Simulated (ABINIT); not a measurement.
**AgCl (Pm-3m): G0W0 with ABINIT, start to end**

How does a plane-wave GW calculation on AgCl (Pm-3m) run from the first input to the gap?

Main program and level: ABINIT 10.8.3; LDA and many-body steps on it, plane waves.

This is a report of a sequence of runs, with most program output left out.

### 1. Set-up

Symmetry: Pm-3m, No. 221, cubic system. The conventional cell has a = 3.434 Å, b = 3.434 Å, c = 3.434 Å, α = 90.00°, β = 90.00°, γ = 90.00°. Nearest to Ag lie 8 Cl at 2.97 Å. Nearest to Cl lie 8 Ag at 2.97 Å. Farther neighbours and most contacts between anions are not listed.

The cell and positions are those that the Materials Project relaxed with its own functionals (PBE, PBE+U or r2SCAN), kept fixed. This is not the form that AgCl usually takes at ambient conditions.

### 2. Ground state

This step: ABINIT 10.8.3; DFT, LDA, plane waves, norm-conserving pseudopotentials.

The ground-state density comes first.

File run.abi:

```
acell 3*1.0 Angstrom
rprim 
  3.433973000000 0.000000000000 0.000000000000
  0.000000000000 3.433973000000 0.000000000000
  0.000000000000 0.000000000000 3.433973000000
ntypat 2
znucl 47 17
natom 2
typat 1 2
xred 
  0.000000000000 0.000000000000 0.000000000000
  0.500000000000 0.500000000000 0.500000000000
pp_dirpath "pseudos"
pseudos "Ag.upf, Cl.upf"
ecut 39
ngkpt 6 6 6
nshiftk 1
shiftk 0 0 0
kptopt 1
chksymbreak 0
nband 18
occopt 1
tolvrs 1e-10
nstep 60
prtwf 0
optforces 0
optstress 0
indata_prefix "in"
outdata_prefix "out"
tmpdata_prefix "tmp"
```

Started as:

```sh
$ OMP_NUM_THREADS=1 mpirun -n 4 abinit run.abi > log
```

It took 11 s on 4 MPI ranks of Arm Neoverse V1, shared host; peak memory 0.29 GiB; 44 s of CPU time.

This step gave:

| Item | Value |
| --- | --- |
| total energy | -4663.9801 eV |
| gap | 0.2732 eV |
| k of the valence top | 0.5, 0, 0 |
| k of the conduction bottom | 0, 0, 0 |
| least direct gap | 1.787 eV |

The gap is indirect, with the least direct gap 1.51 eV higher.

### 3. Bands along the symmetry lines

Levels along a band path, at the cheap level, show where the edges lie and whether the meshes to come will hold them.

File run.abi:

```
acell 3*1.0 Angstrom
rprim 
  3.433973000000 0.000000000000 0.000000000000
  0.000000000000 3.433973000000 0.000000000000
  0.000000000000 0.000000000000 3.433973000000
ntypat 2
znucl 47 17
natom 2
typat 1 2
xred 
  0.000000000000 0.000000000000 0.000000000000
  0.500000000000 0.500000000000 0.500000000000
pp_dirpath "pseudos"
pseudos "Ag.upf, Cl.upf"
ecut 39
iscf -2
irdden 1
kptopt 0
nkpt 50
kpt 
  0.00000000 0.00000000 0.00000000
  0.00000000 0.06250000 0.00000000
  0.00000000 0.12500000 0.00000000
  0.00000000 0.18750000 0.00000000
  0.00000000 0.25000000 0.00000000
  0.00000000 0.31250000 0.00000000
  0.00000000 0.37500000 0.00000000
  0.00000000 0.43750000 0.00000000
  0.00000000 0.50000000 0.00000000
  0.06250000 0.50000000 0.00000000
  0.12500000 0.50000000 0.00000000
  0.18750000 0.50000000 0.00000000
  0.25000000 0.50000000 0.00000000
  0.31250000 0.50000000 0.00000000
  0.37500000 0.50000000 0.00000000
  0.43750000 0.50000000 0.00000000
  0.50000000 0.50000000 0.00000000
  0.43750000 0.43750000 0.00000000
  0.37500000 0.37500000 0.00000000
  0.31250000 0.31250000 0.00000000
  0.25000000 0.25000000 0.00000000
  0.18750000 0.18750000 0.00000000
  0.12500000 0.12500000 0.00000000
  0.06250000 0.06250000 0.00000000
  0.00000000 0.00000000 0.00000000
  0.06250000 0.06250000 0.06250000
  0.12500000 0.12500000 0.12500000
  0.18750000 0.18750000 0.18750000
  0.25000000 0.25000000 0.25000000
  0.31250000 0.31250000 0.31250000
  0.37500000 0.37500000 0.37500000
  0.43750000 0.43750000 0.43750000
  0.50000000 0.50000000 0.50000000
  0.43750000 0.50000000 0.43750000
  0.37500000 0.50000000 0.37500000
  0.31250000 0.50000000 0.31250000
  0.25000000 0.50000000 0.25000000
  0.18750000 0.50000000 0.18750000
  0.12500000 0.50000000 0.12500000
  0.06250000 0.50000000 0.06250000
  0.00000000 0.50000000 0.00000000
  0.50000000 0.50000000 0.50000000
  0.50000000 0.50000000 0.43750000
  0.50000000 0.50000000 0.37500000
  0.50000000 0.50000000 0.31250000
  0.50000000 0.50000000 0.25000000
  0.50000000 0.50000000 0.18750000
  0.50000000 0.50000000 0.12500000
  0.50000000 0.50000000 0.06250000
  0.50000000 0.50000000 0.00000000
istwfk *1
nband 20
nbdbuf 2
tolwfr 1e-08
nstep 40
prtwf 0
prtvol 0
indata_prefix "in"
outdata_prefix "out"
tmpdata_prefix "tmp"
```

It took 14 s on 4 MPI ranks; peak memory 0.29 GiB; 54 s of CPU time.

Numbers from this step:

| Item | Value |
| --- | --- |
| gap | 0.2732 eV |
| k of the valence top | 0, 0.5, 0 |
| k of the conduction bottom | 0, 0, 0 |
| least direct gap | 1.787 eV |

The gap is 0.273 eV, as in the run before at this level.

The electronic bands at the labelled points (eV, zero at the top of the highest filled band):

| point | band 10 | band 11 | band 12 | band 13 | band 14 | band 15 | band 16 | band 17 |
| --- | --- | --- | --- | --- | --- | --- | --- | --- |
| Γ | -1.85 | -1.51 | -1.51 | -1.51 | 0.27 | 9.17 | 9.17 | 13.34 |
| halfway | -1.94 | -1.82 | -0.57 | -0.57 | 2.25 | 8.36 | 9.16 | 11.08 |
| X | -1.80 | -1.47 | 0.00 | 0.00 | 4.62 | 5.28 | 9.14 | 9.69 |
| halfway | -1.98 | -1.52 | -1.39 | -0.35 | 3.79 | 6.51 | 9.24 | 10.50 |
| M | -2.14 | -2.14 | -1.54 | -0.87 | 2.52 | 8.67 | 8.67 | 10.33 |
| halfway | -2.00 | -1.66 | -1.57 | -0.42 | 3.49 | 7.51 | 9.28 | 10.58 |
| Γ | -1.85 | -1.51 | -1.51 | -1.51 | 0.27 | 9.17 | 9.17 | 13.34 |
| halfway | -2.19 | -1.98 | -0.80 | -0.80 | 3.68 | 8.04 | 8.04 | 9.99 |
| R | -1.52 | -0.19 | -0.19 | -0.19 | 4.51 | 4.51 | 4.51 | 6.39 |
| halfway | -2.01 | -1.90 | -1.34 | -0.16 | 3.79 | 6.66 | 6.74 | 11.96 |
| X | -1.80 | -1.47 | 0.00 | 0.00 | 4.62 | 5.28 | 9.14 | 9.69 |
| jump to R | -1.52 | -0.19 | -0.19 | -0.19 | 4.51 | 4.51 | 4.51 | 6.39 |
| halfway | -1.53 | -1.20 | -1.20 | -0.38 | 3.03 | 6.34 | 6.34 | 10.12 |
| M | -2.14 | -2.14 | -1.54 | -0.87 | 2.52 | 8.67 | 8.67 | 10.33 |

### 4. Empty states on the mesh, 4×4×4 mesh, 68 bands

The sums over transitions need many empty states on a uniform mesh; this step solves for them.

File run.abi:

```
acell 3*1.0 Angstrom
rprim 
  3.433973000000 0.000000000000 0.000000000000
  0.000000000000 3.433973000000 0.000000000000
  0.000000000000 0.000000000000 3.433973000000
ntypat 2
znucl 47 17
natom 2
typat 1 2
xred 
  0.000000000000 0.000000000000 0.000000000000
  0.500000000000 0.500000000000 0.500000000000
pp_dirpath "pseudos"
pseudos "Ag.upf, Cl.upf"
ecut 39
ngkpt 4 4 4
nshiftk 1
shiftk 0 0 0
kptopt 1
chksymbreak 0
iscf -2
irdden 1
istwfk *1
nband 68
nbdbuf 6
tolwfr 1e-09
nstep 60
prtvol 0
indata_prefix "in"
outdata_prefix "out"
tmpdata_prefix "tmp"
```

Run time: 15 s. Hardware: 4 MPI ranks; peak memory 0.28 GiB.

This step gave:

* gap: 0.2732 eV
* k of the valence top: 0.5, 0, 0
* k of the conduction bottom: 0, 0, 0
* least direct gap: 1.787 eV
* k points computed: 10
* lowest point of the top converged band, above the valence top: 57.5083 eV

On this mesh the gap is 0.273 eV.

### 5. Screening, 4×4×4 mesh, 62 bands, screening to 130.6 eV

The RPA dielectric matrix is built and inverted for each q.

This step: RPA screening on LDA, plane waves, norm-conserving pseudopotentials.

Changes to run.abi since step 4:

```diff
@@ -20,10 +20,11 @@
 chksymbreak 0
-iscf -2
-irdden 1
 istwfk *1
-nband 68
-nbdbuf 6
-tolwfr 1e-09
-nstep 60
-prtvol 0
+occopt 1
+irdwfk 1
+optdriver 3
+nband 62
+ecuteps 4.8
+inclvkb 2
+awtr 1
+symchi 1
 indata_prefix "in"
```

Elapsed: 14 s, on 4 MPI ranks; peak memory 0.61 GiB.

This step gave:

```
ε∞ with local fields, on this mesh, along the program's q direction : 8.351
the same without local fields                                       : 8.801
plasma frequency                                                    : 29.75 eV
plane waves in the screening matrix                                 : 147
```

Local fields lower ε∞ by 5 %. On a Γ-centred mesh this coarse the value itself is usually too large, while a short band sum pulls it down.

### 6. Self-energy, 4×4×4 mesh, 62 bands, screening to 130.6 eV

The self-energy is evaluated for the states that the input lists, and the levels follow from it, in one-shot runs by the linearised quasiparticle equation.

This step: G0W0 on LDA, plane waves, norm-conserving pseudopotentials.

Changes to run.abi since step 5:

```diff
@@ -23,8 +23,17 @@
 irdwfk 1
-optdriver 3
+optdriver 4
 nband 62
+gwcalctyp 0
+ecutsigx 39
+symsigma 1
+nkptgw 2
+kptgw 
+  0.5000000000 0.0000000000 0.0000000000
+  0.0000000000 0.0000000000 0.0000000000
+bdgw 
+  12 15
+  11 16
 ecuteps 4.8
-inclvkb 2
-awtr 1
-symchi 1
+irdscr 1
+ppmodel 1
 indata_prefix "in"
```

The job ended after 5.4 s (4 MPI ranks; peak memory 0.64 GiB; 21 s of CPU time).

This step gave:

- G0W0 gap on the points computed: 1.704 eV
- starting gap on the mesh: 0.2732 eV
- k of the valence top: 0.5, 0, 0
- k of the conduction bottom: 0, 0, 0
- Z at the valence top: 0.787
- Z at the conduction bottom: 0.819
- least direct G0W0 gap on the computed points: 3.29 eV

The gap on the mesh goes from 0.27 eV to 1.70 eV, a correction of +1.43 eV.

Limits: finite bands, cutoff and mesh; d shell near the gap, gap tends to lie low; no spin-orbit coupling; coarse k mesh. v1 is the top filled band, c1 the lowest empty one. Levels before and after the correction, in eV, zero at the valence-band top of each column:

|  | conduction bottom | valence top |
| --- | --- | --- |
| Kohn-Sham | 0.27 | 0.00 |
| G0W0 | 1.70 | 0.00 |

|  | level | energy (eV) |
| --- | --- | --- |
| Kohn-Sham | (0.5 0 0) v2-v1 | 0.000 |
| Kohn-Sham | (0.5 0 0) c1 | 4.617 |
| Kohn-Sham | (0.5 0 0) c2 | 5.281 |
| Kohn-Sham | Γ v3-v1 | -1.514 |
| Kohn-Sham | Γ c1 | 0.273 |
| Kohn-Sham | Γ c2-c3 | 9.173 |
| G0W0 | (0.5 0 0) v2-v1 | 0.000 |
| G0W0 | (0.5 0 0) c1 | 5.977 |
| G0W0 | (0.5 0 0) c2 | 6.925 |
| G0W0 | Γ v3-v1 | -1.586 |
| G0W0 | Γ c1 | 1.704 |
| G0W0 | Γ c2-c3 | 10.705 |

### 7. Where the time went

Times are wall times on 4 MPI ranks of Arm Neoverse V1, shared host, good to a factor of about two.

| step | time | share | memory (GiB) |
| --- | --- | --- | --- |
| ground state | 11 s | 19 % | 0.29 |
| bands along the symmetry lines | 14 s | 23 % | 0.29 |
| empty states on the mesh | 15 s | 25 % | 0.28 |
| screening | 14 s | 24 % | 0.61 |
| self-energy | 5.4 s | 9 % | 0.64 |

### 8. Results

```
LDA gap              : 0.27 eV, indirect
G0W0 gap on the mesh : 1.70 eV
GW settings          : 4×4×4 mesh, 62 bands, screening to 130.6 eV, Godby-Needs plasmon pole
known limits         : not at the basis limit; d shell near the gap, gap tends to lie low; no spin-orbit coupling; coarse k mesh
```

G0W0 moves the gap on the mesh from 0.27 eV to 1.70 eV (+1.43 eV), with Z of 0.79 and 0.82 at the edges. Local fields lower the RPA ε∞ on this mesh from 8.80 to 8.35; a Γ-centred mesh this coarse tends to raise both, most where the direct gap is narrow, while a short band sum lowers them. Only 2 of the mesh's irreducible points were corrected, so a valley elsewhere could overtake. Bands and cutoff are finite, so the gap is not at the basis limit. The miss can reach some tenths of an eV and take either sign; the mesh is an error of its own. In the G0W0 run levels were corrected at 2 k points alone, so a gap called «on the mesh» is the least over those, and an edge elsewhere would be missed. The 4×4×4 mesh is coarse for this cell, which bears on the long-range parts of exchange and screening. A d shell, filled or nearly so, lies near the gap. One-shot GW converges very slowly in bands there, not always from below, and on a semilocal start the gap tends to come out low; starts rich in exact exchange can overshoot instead. The many-body steps are scalar-relativistic: spin-orbit coupling is not in them.

[Paths, hosts, dates, memory and timing lines, banners, echoed tables and standing remarks are left out of the program output.]

[Logs are printed without paths, hosts, clocks, repeated set-up lines and the standing remarks that a program may print on its own settings, such as how far it seeks lower states.]

[Runs of the session that timed out or met a known fault of the program may be left out.]

[Hosts, paths, dates, database ids (printed as entryN), source tags and the programs' standing remarks are cut or masked in the printed files.]

[G0W0 gaps are taken among the corrected bands and points alone; a level outside them can change the order at an edge.]

[Where the unnamed code stands beside ABINIT at settings called matched, ABINIT's density can come from a denser mesh and the files from another edition; pairs whose starting gaps differed by over 0.03 eV were left out, so agreement reads better than it is.]
